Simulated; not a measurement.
# H_i (bond centre, by P) (−1) in a 54-atom cell of GaP (F-43m), part 2 of 2

One charge state (−1) of a hydrogen interstitial in GaP (F-43m), run in a cell of 54 host atoms with 1 H put in.

Plane-wave PAW DFT, r2SCAN and HSE06; relaxation and single points of a defect supercell at fixed charge in a uniform background.

So far: Starting point; Relaxing the atoms, r2SCAN.

### Step 3. Levels and charges at this geometry

Level of this step: plane-wave PAW DFT, r2SCAN; single point of a supercell at fixed charge in a uniform background; PAW set soft_1.

This run also reports how far each state near the gap is spread.

The input, qm1.semi/input.yaml:

```yaml
crystal:
  checkpoint: "../qm1.relax.run"
  host: checkpoint
total_charge: -1
basis:
  ecutwfc: 500
  xc_grid: 2
hamiltonian:
  xc: r2scan
  pseudopotentials: { kind: paw, paw: { folder: soft_1 } }
kpoints:
  mp_grid: { grid: [2, 2, 2], shift: [0.5, 0.5, 0.5] }
scf:
  occupations: { method: fixed }
  max_iter: 60
output:
  forces: true
  charged_corrections:
    epsilon: 10.68
    static_epsilon: 12.72
    defect_position: [0.625, 0.625, 0.291667]
  eigenvalues: true
  eigenstates: { localisation: true }
checkpoint:
  read: "../qm1.relax.run"
  write: "../qm1.semi.run"
  compress: false
  write_wavefunctions: false
  write_every: 100000
```

The run is started by

```
$ dft run input.yaml --threads 32 --pin off --max-ram 84787MiB --backend cuda --events-out ev --progress --plain --runs-dir out --max-vram 78GiB
```

Numbers of over 12 decimals in the logs are rounded to 6 here.

The log of the run:

```text
[...]
crystal.checkpoint: the structure is that of <dir>, a `relax` run, at its step 11: its result, under r2scan at a charge of -1 e; 55 atoms read, 0 with a starting moment; crystal.structure_sha256 for this input is
[...]
device memory: the entry about to start is reckoned to put 14.6 GiB on a device that reports 163.2 GiB free (of which the cap on the GPU budget leaves the run 78.0 GiB)
GPU FFT provider: cuFFT
GPU libraries: cuBLAS 13.8.1, cuFFT 12.4.0, cuSOLVER 12.3.2
GPU matrix products: emulated (plane waves: as basis.precision tells), large ones in fixed point in workspaces of 1.00 GiB
Crystal: 55 atoms, lattice volume = 1093.658 Å³
Basis set: ecut = 500 eV, 27725 PW (Γ), exchange–correlation on 180×180×180 points (8 copies of the dense FFT grid, shifted against one another)
Bands: 299, of which v1, the nominal top of the filled ones, is band 244 counted from 1 (243 counted from 0)
Symmetry: 1 space group operations
[...]
k-points: 4 of 8 (time reversal used)
[...]
GPU buffer pool allocated for 729000 grid points (all kernels)
GPU transforms: local potential and band sums: pruned to the plane-wave sphere, on 90×90×90
[...]
SCF iter   1: F=—  HF=-122868.389621 eV  |Δ(HF+E_count)|=         —  Δρ=1.54e-6  dr2=2.39e-8  dr2_τ=3.03e-10  Hψ=2942
[...]
SCF iter   2: F=-122868.389621 eV  HF=-122868.389621 eV  |Δ(HF+E_count)|=   9.44e-9  Δρ=9.67e-7  dr2=1.03e-8  dr2_τ=1.04e-10  Hψ=3168
SCF 1 converged in 2 iterations: F = -122868.389621 eV  dr2 = 1.03e-8
[...]
SCF converged after 2 iterations
Free energy (F): -122868.389621 eV
[...]
Internal energy: -122868.389621 eV  (E = F + TS)
E sigma→0 (E₀):  -122868.389621 eV
Fermi energy:    8.004054 eV
[...]
--- Forces (eV/Å), atoms counted from 1 ---
  atom   1  Ga     0.00025129     0.00027030    -0.00001780
  atom   2  P      0.00019309    -0.00027006    -0.00022629
  [... 4 atoms left out ...]
  [... 49 more lines of this table ...]
  max |Σ_I F_I| component: 9.85e-4 eV/Å
--- Charged-cell corrections in eV (Makov–Payne, q = -1.000 e, ε = 10.680 of the electrons, 12.720 with the ions) ---
[...]
E_corr1          = +0.188986  (monopole, q²α_M/2εL)
  F Makov-Payne    = n/a  (the rows are of the electrons' constant alone; dft place-levels tells what screens the charge)
[...]
--- Band table (eV) ---
[...]
```

Wall time 3.3 s (1 × NVIDIA GB200 with 32 threads of Arm Neoverse V2, shared host); peak memory 2 GiB; 28 s of CPU time.

From eigenstates.tsv, first k-point; energies on the run's zero. The participation number counts the atoms that a state is spread over, of 55; bands count from 0.

```csv
spin,band,energy (eV),occupation,participation,largest share on,share
both,238,6.030,2.00,33.9,P18,0.07
both,239,6.244,2.00,31.8,P26,0.09
both,240,6.244,2.00,31.8,P26,0.09
both,241,6.773,2.00,39.3,P26,0.06
both,242,6.773,2.00,39.2,P26,0.06
both,243,7.705,2.00,7.4,P26,0.33
both,244,8.928,0.00,48.0,Ga5,0.03
both,245,8.988,0.00,53.5,Ga31,0.02
both,246,8.988,0.00,53.5,P6,0.02
both,247,9.088,0.00,49.5,Ga51,0.04
both,248,9.311,0.00,42.0,Ga31,0.04
```

Under r2SCAN at the first k-point of a 2×2×2 shifted mesh, the highest filled state is spread over 7 of 55 atoms, and the lowest empty one, 1.22 eV above it, is spread over 48 of 55 atoms.

### Step 4. Single point on the relaxed structure, HSE06

Exact exchange opens the gap and lessens the self-interaction that spreads bound carriers; this run is a single point, since a relaxation would cost many times more. This run also reports how far each state near the gap is spread.

qm1.hybm/input.yaml, as its differences from qm1.semi/input.yaml of step 3:

```diff
@@ -5,6 +5,6 @@
 basis:
-  ecutwfc: 500
+  ecutwfc: 420
   xc_grid: 2
 hamiltonian:
-  xc: r2scan
+  xc: hse06
   pseudopotentials: { kind: paw, paw: { folder: soft_1 } }
@@ -24,4 +24,3 @@
 checkpoint:
-  read: "../qm1.relax.run"
-  write: "../qm1.semi.run"
+  write: "../qm1.hybm.run"
   compress: false
```

The log of the run:

```text
[...]
davidson cushion auto → on  (no smearing: the cushion is to keep the highest requested band from converging to the state above it; pin scf.eigensolver.cushion to override)
[...]
Crystal: 55 atoms, lattice volume = 1093.658 Å³
Basis set: ecut = 420 eV, 21331 PW (Γ), exchange–correlation on 160×160×160 points (8 copies of the dense FFT grid, shifted against one another)
Bands: 299, of which v1, the nominal top of the filled ones, is band 244 counted from 1 (243 counted from 0)
Symmetry: 1 space group operations
[...]
k-points: 4 of 8 (time reversal used)
[...]
SCF iter   1: F=—  HF=-122575.775462 eV  |Δ(HF+E_count)|=         —  Δρ=4.27e-2  dr2=2.02e1  Hψ=3740
[...]
SCF iter   2: F=—  HF=-122573.792108 eV  |Δ(HF+E_count)|=    1.98e0  Δρ=2.41e-2  dr2=6.69e0  Hψ=3652
[...]
SCF 3 converged in 7 iterations: F = -122601.585520 eV  dr2 = 1.21e-8
[...]
hybrid outer 2: dexx = +2.676e-5 eV, tail = 6.12e-7 eV, Δε = 2.56e-3 eV (about 7.54e-5 eV left of the loop's levels), ΔF = 6.49e-3 eV/Å (tail 8.88e-4)
hybrid SCF converged: 2 outer / 15 inner (+10 warm-up), last move |dexx| = 2.68e-5 eV, tail = 6.12e-7 eV
Stability not checked: this state was not tested for a lower state beside it, because the functional holds exact exchange (a hybrid, or Hartree-Fock), whose exchange loop this test does not read (fock_operator; see scf.lower_state_search)
Free energy (F): -122601.585514 eV
[...]
Internal energy: -122601.585514 eV  (E = F + TS)
E sigma→0 (E₀):  -122601.585514 eV
Fermi energy:    7.848128 eV
[...]
--- Forces (eV/Å), atoms counted from 1 ---
  atom   1  Ga     0.00068783     0.00071262    -0.00007990
  atom   2  P     -0.00227420    -0.00277329    -0.00389795
  [... 4 atoms left out ...]
  [... 49 more lines of this table ...]
  max |Σ_I F_I| component: 2.21e-4 eV/Å
[...]
E_corr1          = +0.188986  (monopole, q²α_M/2εL)
[...]
--- Band table (eV) ---
[...]
```

It took 24 s on 1 × NVIDIA GB200 with 32 threads; peak memory 4.2 GiB; 2 min of CPU time.

The column dr2 measures how far the density is from self-consistency, as an energy; F and HF (Harris–Foulkes) agree once it is small.

Under HSE06 at a 2×2×2 shifted mesh the largest force component on this structure is 0.16 eV/Å, so it isn't at rest in these settings.

Under HSE06 at the first k-point of a 2×2×2 shifted mesh, the highest filled state is spread over 7 of 55 atoms, and the lowest empty one, 1.59 eV above it, is spread over 48 of 55 atoms.

From the caveats of place-levels on the HSE06 run of this state at a 2×2×2 shifted mesh, each cut to its opening words:

- charge −1: how wide its charge is, is not read beside other atoms or cores, and a band state would take no correction

### Step 5. Outcome

- charge: −1
- total moment: none, the run has no spin polarisation
- energy gained in the first finished relaxation of this state as set up: 4.90 eV, from the start as set up
- largest displacement from the places given at the start (r2SCAN): 1.09 Å
- neighbours of H55 (r2SCAN): Ga 1.53, P 2.04, Ga 2.88, Ga 2.88, Ga 2.88, P 3.15, P 3.15, P 3.15 Å
- correction by place-levels, image charge and alignment (HSE06): 0.17 eV
- highest filled state at the first k-point (r2SCAN, 2×2×2 shifted mesh): spread over 7 of 55 atoms
- lowest empty state at the first k-point (r2SCAN, 2×2×2 shifted mesh): 1.22 eV above it, spread over 48 of 55 atoms
- highest filled state at the first k-point (HSE06, 2×2×2 shifted mesh): spread over 7 of 55 atoms
- lowest empty state at the first k-point (HSE06, 2×2×2 shifted mesh): 1.59 eV above it, spread over 48 of 55 atoms

In words: At charge −1 the cell relaxes by 4.90 eV from its start (a figure that depends in part on that start) in its first finished relaxation; after the last one (r2SCAN) atoms stand up to 1.09 Å from the places given at the start; at the first k-point (r2SCAN, 2×2×2 shifted mesh) the highest filled state is spread over 7 of 55 atoms and the lowest empty one lies 1.22 eV above it. place-levels (HSE06) holds charge −1 at 0 μB, and puts (0/−1) at 2.09 eV above the valence top, with a gap of 2.29 eV. The energy fell by 4.898 eV from the randomly displaced start; against the sites as typed, P26 ends farthest off, by 1.09 Å, once the mean shift is taken out. Limits (r2SCAN results): r2SCAN makes the gap too small and tends to spread out bound carriers.

[Logs are printed without paths, hosts, clocks, repeated set-up lines and the standing remarks that a program may print on its own settings, such as how far it seeks lower states.]

[Hosts, paths, dates, database ids (printed as entryN), source tags and the programs' standing remarks are cut or masked in the printed files.]

[A defect's name tells the site on which it was built; relaxed atoms can leave that site.]

[For some hosts the program warned that the k-mesh of the response run may be too coarse for force constants and the static dielectric constant; such warnings are not shown here.]
